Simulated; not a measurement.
# Polarisability and absorbance of two-dimensional MgH2O2 (model structure)

Wanted: the polarisability per area and the absorbance of a MgH2O2 (model structure) sheet. The structure is a model built here, which may or may not match a known phase.

Program: an electronic-structure code. Level of theory: DFT, PBE, plane-wave PAW, default files, scalar-relativistic, independent-particle optical response without local fields. Results are calculated unless marked as measured.

## (1) Starting point

The cell holds 5 atoms: 1 Mg, 2 O and 2 H. Its edges and angles: a = 3.324 Å, b = 3.324 Å, c = 31.377 Å, α = 90.0°, β = 90.0°, γ = 59.2°. All Ca replaced by Mg in a single layer of CaH2O2. Vacuum lies along c. The height across the vacuum is the one that the program set for its solve, not the one typed.

## (2) Relaxation

Spectra hang on bond lengths, so the cell is first brought to its minimum.

This step: DFT, PBE, plane-wave PAW, default files, scalar-relativistic, relaxation.

input.yaml

```yaml
crystal:
  lattice:
    - [3.32395283, 0.0, 0.0]
    - [1.70003209, 2.85631814, 0.0]
    - [0.0, 0.0, 20.14121473]
  atoms:
    - { symbol: Mg, position: [0.32933318, 0.33209018, 0.5] }
    - { symbol: O, position: [0.0, 0.0, 0.55200152] }
    - { symbol: O, position: [0.66142336, 0.66142336, 0.44799848] }
    - { symbol: H, position: [0.91172372, 0.08850572, 0.59405222] }
    - { symbol: H, position: [0.57291764, 0.74969964, 0.40594778] }
  periodic: [true, true, false]
kpoints:
  mp_grid: { grid: [9, 9, 1] }
scf:
  occupations: { method: fermi_dirac, width: 0.05 }
hamiltonian:
  xc: pbe
  pseudopotentials: { kind: paw }
output:
  forces: true
  stress: true
relax:
  f_tol: 0.02
  max_steps: 50
  cell: {}
```

Run with:

```bash
> dft run input.yaml --threads 4 --pin off --max-ram 8192MiB --backend cpu --events-out ev --progress --plain --runs-dir out
```

Numbers of over 12 decimals in the logs are rounded to 6 here.

The log of the run:

```text
Warning: crystal.periodic: the lattice vector that does not repeat stood 0.000° off the slab's normal, 20.141 Å along it as the deck builds it. The run solves the slab on a vector along the normal, 31.377 Å long, with every atom where it was (on the deck's vector they left 16.35 Å outside them, and the widest stretch free of ions among them is 1.05 Å). A fractional position that the run reports is one of the run's ce [...]
crystal.periodic: the lattice vector that does not repeat stood 0.000° off the slab's normal, 20.141 Å along it as the deck builds it. The run solves the slab on a vector along the normal, 31.377 Å long, with every atom where it was (on the deck's vector they left 16.35 Å outside them, and the widest stretch free of ions among them is 1.05 Å). A fractional position that the run reports is one of the run's cell, which [...]
Engine: dft, x86_64-unknown-linux-gnu
Pseudopotentials: kind: paw
Pseudopotential: Mg, paw, valence charge 10, recommended cutoff 420 eV (normal), Mg.paw
Pseudopotential: O, paw, valence charge 6, recommended cutoff 420 eV (normal), O.paw
Pseudopotential: H, paw, valence charge 1, recommended cutoff 420 eV (normal), H.paw
Functional definition: PBE
  parameter kappa = 0.804
  parameter beta = 0.066725
  exchange = pbe_x(kappa = kappa, mu = beta*pi^2/3)
  correlation = pbe_c(beta = beta)
Crystal: 5 atoms, lattice volume = 297.904 Å³
Basis set: ecut = 420 eV, 5905 PW (Γ), exchange–correlation on 48×48×432 points (8 copies of the dense FFT grid, shifted against one another)
Bands: 17, of which v1, the nominal top of the filled ones, is band 12 counted from 1 (11 counted from 0)
Symmetry: 2 space group operations
Space group: C2 (ITA 5), of the structure as read, at distance tolerance 6.7e-5 Å
k-points: 25 of 81 (time reversal used)
Non-local potential: Mg, projectors of the file, l = 0: 3, l = 1: 2, l = 2: 1
Non-local potential: O, projectors of the file, l = 0: 2, l = 1: 2, l = 2: 1
Non-local potential: H, projectors of the file, l = 0: 2, l = 1: 1
PAW form: soft (Blöchl's): semilocal exchange-correlation on the pseudo side does not see the compensation charge
PAW one-centre angular grid: Mg, 110 points (default); XC on 64 Gauss nodes
PAW one-centre angular grid: O, 110 points (default); XC on 64 Gauss nodes
PAW one-centre angular grid: H, 110 points (default); XC on 64 Gauss nodes
Initial density: superposition of atomic densities (neutral atoms: chi_scale 0, normalization atom), corrected by the library's trained network
Initial wavefunctions: pseudopotential atomic-orbital guess
Functional: x = pbe(κ = 0.804, μ = 0.219515), c = pbe(β = 0.066725)
SCF iter   1: F=—  HF=-3093.564492 eV  |F-HF|=—  |Δ(HF+E_count)|=         —  Δρ=7.83e-4  dr2=5.18e-3  ethr=1.77e-3  ⟨swp⟩=7.0  Hψ=2542  notcnv=0
preconditioner: auto → none  [insulator: Δε(μ)=3.977 eV  Ē_g=13.735 eV  σ=0.050 eV  W_gap=1.00  n_scr=16 (ndim 8)  ℏωp=8.6 eV  f_vac=0.817  D(μ)=0.00/eV (n_scr^D=0)  ε∞_Penn≈1.4]
SCF iter   2: F=—  HF=-3093.564285 eV  |F-HF|=—  |Δ(HF+E_count)|=   2.07e-4  Δρ=5.86e-4  dr2=1.47e-3  ethr=2.16e-5  ⟨swp⟩=2.7  Hψ=1015  notcnv=0  defer=23
SCF iter   3: F=—  HF=-3093.564597 eV  |F-HF|=—  |Δ(HF+E_count)|=   3.12e-4  Δρ=7.33e-4  dr2=1.26e-3  ethr=6.13e-6  ⟨swp⟩=2.2  Hψ=689  notcnv=0  defer=23
SCF iter   4: F=—  HF=-3093.564265 eV  |F-HF|=—  |Δ(HF+E_count)|=   3.32e-4  Δρ=7.03e-5  dr2=8.43e-6  ethr=5.27e-6  ⟨swp⟩=2.1  Hψ=632  notcnv=0  defer=23
SCF iter   5: F=—  HF=-3093.564249 eV  |F-HF|=—  |Δ(HF+E_count)|=   1.65e-5  Δρ=1.77e-5  dr2=5.82e-7  ethr=3.51e-8  ⟨swp⟩=3.0  Hψ=855  notcnv=0  defer=25
SCF iter   6: F=-3093.564250 eV  HF=-3093.564250 eV  |F-HF|=1.50e-8  |Δ(HF+E_count)|=   1.05e-6  Δρ=3.49e-6  dr2=4.91e-8  ethr=4.17e-10  ⟨swp⟩=5.9  Hψ=1538  notcnv=0
SCF 1 converged in 6 iterations: F = -3093.564250 eV  dr2 = 4.91e-8
  greatest PAW one-centre occupation: 1.000 electrons in one spin orbital (limit 2), on the Mg atom at site 0 (counted from 0), in its partial waves of l = 0
relax step   1: F+E_penalty+E_count = -3093.56424980 eV  Δ(F+E_penalty+E_count) = +0.000e0 eV  max|allowed force component| = 4.588e0 eV/Å  Δτ_max = 0.0000 Å  P = -3.283 N/m  Ω = 297.904 Å³  fix = [c, alpha, beta]  reactions: c +0.000 N/m; alpha +0.000, beta +0.000 N/m/rad  (6 SCF iters, dr2 threshold 1.00e-7 eV, accepted)
Crystal: 5 atoms, lattice volume = 286.558 Å³
Basis set: ecut = 420 eV, 5709 PW (Γ), exchange–correlation on 48×48×432 points (8 copies of the dense FFT grid, shifted against one another)
Initial density: handed on by an earlier stage of this run
Initial wavefunctions: those handed on with the density
iter 1 solved again at ethr=2.83e-4 eV; its pass at ethr=3.10e-3 eV (dr2=6.80e-2 eV) is discarded
SCF iter   1: F=—  HF=-3093.957612 eV  |F-HF|=—  |Δ(HF+E_count)|=         —  Δρ=8.58e-3  dr2=7.58e-2  ethr=2.83e-4  ⟨swp⟩=2.1  Hψ=2898  notcnv=0
preconditioner: auto → Resta (q_TF=auto, 1.805 Å⁻¹)  ε∞=1.4  [insulator: Δε(μ)=3.638 eV  Ē_g=13.322 eV  σ=0.050 eV  W_gap=1.00  n_scr=18 (ndim 8)  ℏωp=8.8 eV  f_vac=0.805  D(μ)=0.00/eV (n_scr^D=0)  ε∞_Penn≈1.4  vacuum switching on, ρ_ref=1.3e-2 e/Å³]
SCF iter   2: F=—  HF=-3093.949171 eV  |F-HF|=—  |Δ(HF+E_count)|=   8.44e-3  Δρ=3.78e-3  dr2=1.57e-2  ethr=2.83e-4  ⟨swp⟩=2.0  Hψ=748  notcnv=0
SCF iter   3: F=—  HF=-3093.948396 eV  |F-HF|=—  |Δ(HF+E_count)|=   7.75e-4  Δρ=1.87e-3  dr2=3.88e-3  ethr=6.55e-5  ⟨swp⟩=2.1  Hψ=710  notcnv=0
SCF iter   4: F=—  HF=-3093.948255 eV  |F-HF|=—  |Δ(HF+E_count)|=   1.41e-4  Δρ=1.35e-4  dr2=4.43e-5  ethr=1.62e-5  ⟨swp⟩=2.2  Hψ=622  notcnv=0
SCF iter   5: F=—  HF=-3093.948238 eV  |F-HF|=—  |Δ(HF+E_count)|=   1.62e-5  Δρ=4.50e-5  dr2=3.21e-6  ethr=1.84e-7  ⟨swp⟩=2.1  Hψ=611  notcnv=0
SCF iter   6: F=-3093.948240 eV  HF=-3093.948240 eV  |F-HF|=4.83e-8  |Δ(HF+E_count)|=   1.27e-6  Δρ=4.63e-6  dr2=3.22e-8  ethr=2.08e-9  ⟨swp⟩=5.0  Hψ=1549  notcnv=0
SCF 2 converged in 6 iterations: F = -3093.948240 eV  dr2 = 3.22e-8
relax step   2: F+E_penalty+E_count = -3093.94823971 eV  Δ(F+E_penalty+E_count) = -3.840e-1 eV  max|allowed force component| = 8.691e-1 eV/Å  Δτ_max = 0.0965 Å  P = -2.145 N/m  Ω = 286.558 Å³  energy of the carried Pulay correction = +8.170e-3 eV  fix = [c, alpha, beta]  reactions: c -0.000 N/m; alpha -0.000, beta -0.000 N/m/rad  (6 SCF iters, dr2 threshold 5.00e-7 eV, accepted)
Crystal: 5 atoms, lattice volume = 278.529 Å³
Basis set: ecut = 420 eV, 5517 PW (Γ), exchange–correlation on 48×48×432 points (8 copies of the dense FFT grid, shifted against one another)
iter 1 solved again at ethr=2.42e-4 eV; its pass at ethr=3.10e-3 eV (dr2=5.80e-2 eV) is discarded
SCF iter   1: F=—  HF=-3094.011705 eV  |F-HF|=—  |Δ(HF+E_count)|=         —  Δρ=5.32e-3  dr2=5.91e-2  ethr=2.42e-4  ⟨swp⟩=2.0  Hψ=2771  notcnv=0
preconditioner: auto → Resta (q_TF=auto, 1.813 Å⁻¹)  ε∞=1.4  [insulator: Δε(μ)=3.560 eV  Ē_g=13.308 eV  σ=0.050 eV  W_gap=1.00  n_scr=18 (ndim 8)  ℏωp=8.9 eV  f_vac=0.809  D(μ)=0.00/eV (n_scr^D=0)  ε∞_Penn≈1.4  vacuum switching on, ρ_ref=1.3e-2 e/Å³]
SCF iter   2: F=—  HF=-3093.995791 eV  |F-HF|=—  |Δ(HF+E_count)|=   1.59e-2  Δρ=2.48e-3  dr2=5.59e-3  ethr=2.42e-4  ⟨swp⟩=2.4  Hψ=728  notcnv=0
SCF iter   3: F=—  HF=-3093.996185 eV  |F-HF|=—  |Δ(HF+E_count)|=   3.94e-4  Δρ=9.76e-4  dr2=1.41e-3  ethr=2.33e-5  ⟨swp⟩=2.0  Hψ=623  notcnv=0
SCF iter   4: F=—  HF=-3093.996159 eV  |F-HF|=—  |Δ(HF+E_count)|=   2.57e-5  Δρ=3.97e-4  dr2=2.27e-4  ethr=5.86e-6  ⟨swp⟩=2.0  Hψ=625  notcnv=0
SCF iter   5: F=—  HF=-3093.996141 eV  |F-HF|=—  |Δ(HF+E_count)|=   1.86e-5  Δρ=5.97e-5  dr2=4.93e-6  ethr=9.45e-7  ⟨swp⟩=2.0  Hψ=575  notcnv=0
SCF iter   6: F=-3093.996144 eV  HF=-3093.996144 eV  |F-HF|=4.78e-8  |Δ(HF+E_count)|=   3.31e-6  Δρ=9.84e-6  dr2=1.42e-7  ethr=2.08e-9  ⟨swp⟩=6.0  Hψ=1687  notcnv=0
SCF 3 converged in 6 iterations: F = -3093.996144 eV  dr2 = 1.42e-7
relax step   3: F+E_penalty+E_count = -3093.99614413 eV  Δ(F+E_penalty+E_count) = -4.790e-2 eV  max|allowed force component| = 8.362e-1 eV/Å  Δτ_max = 0.0627 Å  P = -0.236 N/m  Ω = 278.529 Å³  energy of the carried Pulay correction = +1.415e-2 eV  fix = [c, alpha, beta]  reactions: c -0.000 N/m; alpha -0.000, beta -0.000 N/m/rad  (6 SCF iters, dr2 threshold 5.00e-7 eV, accepted)
[...]
relax step   4: F+E_penalty+E_count = -3094.00698533 eV  Δ(F+E_penalty+E_count) = -1.084e-2 eV  max|allowed force component| = 2.413e-1 eV/Å  Δτ_max = 0.0223 Å  P = -0.338 N/m  Ω = 278.595 Å³  energy of the carried Pulay correction = +1.410e-2 eV  fix = [c, alpha, beta]  reactions: c -0.000 N/m; alpha +0.000, beta +0.000 N/m/rad  (5 SCF iters, dr2 threshold 5.00e-7 eV, accepted)
[...]
relax step   5: F+E_penalty+E_count = -3094.02376432 eV  Δ(F+E_penalty+E_count) = -1.678e-2 eV  max|allowed force component| = 1.310e-1 eV/Å  Δτ_max = 0.0879 Å  P = +0.230 N/m  Ω = 274.739 Å³  energy of the carried Pulay correction = +1.703e-2 eV  fix = [c, alpha, beta]  reactions: c +0.000 N/m; alpha +0.000, beta +0.000 N/m/rad  (6 SCF iters, dr2 threshold 5.00e-7 eV, accepted)
[...]
relax step   6: F+E_penalty+E_count = -3094.02409074 eV  Δ(F+E_penalty+E_count) = -3.264e-4 eV  max|allowed force component| = 5.062e-3 eV/Å  Δτ_max = 0.0147 Å  P = -0.042 N/m  Ω = 277.312 Å³  energy of the carried Pulay correction = +1.507e-2 eV  fix = [c, alpha, beta]  reactions: c -0.000 N/m; alpha -0.000, beta -0.000 N/m/rad  (6 SCF iters, dr2 threshold 5.00e-7 eV, accepted)
[...]
relax step   7: F+E_penalty+E_count = -3094.01424473 eV  Δ(F+E_penalty+E_count) = +9.846e-3 eV  max|allowed force component| = 7.912e-3 eV/Å  Δτ_max = 0.0000 Å  P = -0.267 N/m  Ω = 277.312 Å³  fix = [c, alpha, beta]  reactions: c -0.000 N/m; alpha -0.000, beta -0.000 N/m/rad  stress off target by 2.77e-1 N/m on what of the cell is left free  SCF on the basis re-selected at this cell (its energy is not comparable with the rows above)  (7 SCF iters)
[...]
relax step   8: F+E_penalty+E_count = -3094.01585307 eV  Δ(F+E_penalty+E_count) = -1.608e-3 eV  max|allowed force component| = 4.408e-3 eV/Å  Δτ_max = 0.0016 Å  P = +0.024 N/m  Ω = 275.686 Å³  energy of the carried Pulay correction = +1.203e-3 eV  fix = [c, alpha, beta]  reactions: c +0.000 N/m; alpha -0.000, beta -0.000 N/m/rad  (5 SCF iters, dr2 threshold 1.01e-7 eV, accepted)
iter 1 solved again at ethr=1.07e-7 eV; its pass at ethr=3.10e-3 eV (dr2=2.57e-5 eV) is discarded
SCF iter   1: F=—  HF=-3094.014667 eV  |F-HF|=—  |Δ(HF+E_count)|=         —  Δρ=2.28e-5  dr2=2.18e-7  ethr=1.07e-7  ⟨swp⟩=4.6  Hψ=3846  notcnv=0
preconditioner: auto → Resta (q_TF=auto, 1.816 Å⁻¹)  ε∞=1.5  [insulator: Δε(μ)=3.364 eV  Ē_g=13.203 eV  σ=0.050 eV  W_gap=1.00  n_scr=18 (ndim 8)  ℏωp=8.9 eV  f_vac=0.812  D(μ)=0.00/eV (n_scr^D=0)  ε∞_Penn≈1.5  vacuum switching on, ρ_ref=1.3e-2 e/Å³]
SCF iter   2: F=—  HF=-3094.014656 eV  |F-HF|=—  |Δ(HF+E_count)|=   1.08e-5  Δρ=1.08e-5  dr2=6.33e-8  ethr=9.09e-10  ⟨swp⟩=2.9  Hψ=883  notcnv=0
SCF iter   3: F=—  HF=-3094.014656 eV  |F-HF|=—  |Δ(HF+E_count)|=   1.17e-7  Δρ=4.28e-6  dr2=1.84e-8  ethr=2.64e-10  ⟨swp⟩=2.0  Hψ=617  notcnv=0
SCF iter   4: F=—  HF=-3094.014656 eV  |F-HF|=—  |Δ(HF+E_count)|=   8.30e-9  Δρ=4.83e-7  dr2=1.92e-10  ethr=7.65e-11  ⟨swp⟩=2.0  Hψ=625  notcnv=0
SCF iter   5: F=-3094.014656 eV  HF=-3094.014656 eV  |F-HF|=6.91e-11  |Δ(HF+E_count)|=  2.51e-10  Δρ=1.32e-7  dr2=1.59e-11  ethr=1.00e-12  ⟨swp⟩=7.4  Hψ=2048  notcnv=0
SCF 9 converged in 5 iterations: F = -3094.014656 eV  dr2 = 1.59e-11
relax step   9: F+E_penalty+E_count = -3094.01465626 eV  Δ(F+E_penalty+E_count) = +1.197e-3 eV  max|allowed force component| = 4.285e-3 eV/Å  Δτ_max = 0.0000 Å  P = +0.008 N/m  Ω = 275.686 Å³  fix = [c, alpha, beta]  reactions: c +0.000 N/m; alpha -0.000, beta -0.000 N/m/rad  stress off target by 1.10e-2 N/m on what of the cell is left free  SCF on the basis re-selected at this cell (its energy is not comparable with the rows above)  (5 SCF iters)
basis re-selected at this cell: Δ(F+E_penalty+E_count) = +1.197e-3 eV, ΔP = -0.016 N/m vs the last step (what re-selecting the basis moved, of the pressure what is left beyond the Pulay correction that the steps carried, after the strain that the cell walked since its last selection, with what the two solves' SCF thresholds leave and, on support functions, any second-order correction that the steps lacked; it is no m [...]
SCF converged after 5 iterations
Free energy (F): -3094.014656 eV
Harris-Foulkes:  -3094.014656 eV  (|F-HF|=6.91e-11)
Internal energy: -3094.014656 eV  (E = F + TS)
E sigma→0 (E₀):  -3094.014656 eV
Fermi energy:    -2.847965 eV
--- Per-component energies (eV) ---
  E_band       = -583.600939
  E_kinetic    = 458.071543
  E_local      = -42039.839430  (includes V_loc(G=0)·N_el)
  E_nonlocal   = 194.722840
  E_hartree    = 20577.524127
  E_xc         = -195.544237
  E_vxc        = -250.122126  (∫ρ·V_xc dr)
  E_paw        = -610.473725  (= ΣΔE_a)
  E_vpaw       = -101.484567  (= ΣTr[D̂ρ^β])
  E_aug_tail   = 0.002484  (compensation charges beyond the density's cutoff)
  E_ewald      = 18521.521743
  E_smearing   = -0.000000  (= −TS)
  E_closure    = -0.000000  (closes the sum)
  Σ components = -3094.014656   (vs F -3094.014656, Δ=0.00e0)
--- Forces (eV/Å), atoms counted from 1 ---
  atom   1  Mg    -0.00001401     0.00002465     0.00000000
  atom   2  O     -0.00058786    -0.00002308     0.00412575
  atom   3  O      0.00032049     0.00049335    -0.00412575
  atom   4  H      0.00022844    -0.00019741     0.00428460
  atom   5  H      0.00005280    -0.00029726    -0.00428460
  max |Σ_I F_I| component: 2.41e-7 eV/Å
--- 2D stress c σ (N/m, compression-positive) ---
        0.009732       0.002290      -0.000000
        0.002290       0.007006       0.000000
       -0.000000       0.000000       0.000000
  P = ½ c Tr σ = 0.0084 N/m
--- Relaxed structure (7 steps of the walk, 7 accepted, 2 SCFs on fresh bases) ---
  F+E_penalty+E_count = -3094.01465626 eV   max|allowed force component| = 4.285e-3 eV/Å   (the final SCF, on the basis selected at the relaxed cell)
  cell:  # Å, volume = 275.6856 Å³
    - [3.185046, -0.021243, 0]
    - [1.610734, 2.747819, 0]
    - [0, 0, 31.377304]
  atoms:
    - { symbol: Mg, position: [0.295138, 0.366286, 0.320952] }
    - { symbol: O, position: [-0.038175, 0.032968, 0.353896] }
    - { symbol: O, position: [0.628456, 0.699598, 0.288008] }
    - { symbol: H, position: [0.961642, 0.033086, 0.384613] }
    - { symbol: H, position: [0.628337, 0.699781, 0.257291] }
```

Run time: 6.7 s. Hardware: 4 threads of AMD EPYC 9R45 (Zen 5), shared host; peak memory 0.62 GiB; 23 s of CPU time.

With the open boundary the program solves in a cell lengthened to 31.4 Å along the normal; volumes below are of that cell.

Relaxation path:

| step | energy less that of the first step (eV) | largest force component (eV/Å) | volume (Å³) |
| --- | --- | --- | --- |
| 1 | 0.0000 | 4.5876 | 297.90 |
| 2 | -0.3840 | 0.8691 | 286.56 |
| 3 | -0.4319 | 0.8362 | 278.53 |
| 4 | -0.4427 | 0.2413 | 278.60 |
| 5 | -0.4595 | 0.1310 | 274.74 |
| 6 | -0.4598 | 0.0051 | 277.31 |
| 7* | -0.4500 | 0.0079 | 277.31 |
| 8 | -0.4516 | 0.0044 | 275.69 |
| 9* | -0.4504 | 0.0043 | 275.69 |

Relaxation steps marked * repeat the geometry before them on a plane-wave basis chosen anew for their cell, so energy and pressure can jump there.

Forces are held to the 2 operations that the run works with; a distortion that breaks them can't arise in this run.

```
cell as run  before  after  change
      a (Å)   3.324  3.185  -4.2 %
      b (Å)   3.324  3.185  -4.2 %
      γ (°)   59.24  60.00  +1.3 %
```

The atoms that moved most (Å, along periodic axes as changes of fractional coordinates times the final cell, across vacuum about the mean position):

```
atom      dx      dy      dz  length
  H5   0.096  -0.138  -0.103   0.198
  H4   0.070  -0.153   0.103   0.198
  O2  -0.068   0.091  -0.014   0.115
  O3  -0.044   0.106   0.014   0.115
 Mg1  -0.054   0.095   0.000   0.109
```

The relaxation ends with a largest force component of 0.0043 eV/Å.

[end of part 1 of 2]

[Logs are printed without paths, hosts, clocks, repeated set-up lines and the standing remarks that a program may print on its own settings, such as how far it seeks lower states.]

[Hosts, paths, dates, database ids (printed as entryN), source tags and the programs' standing remarks are cut or masked in the printed files.]
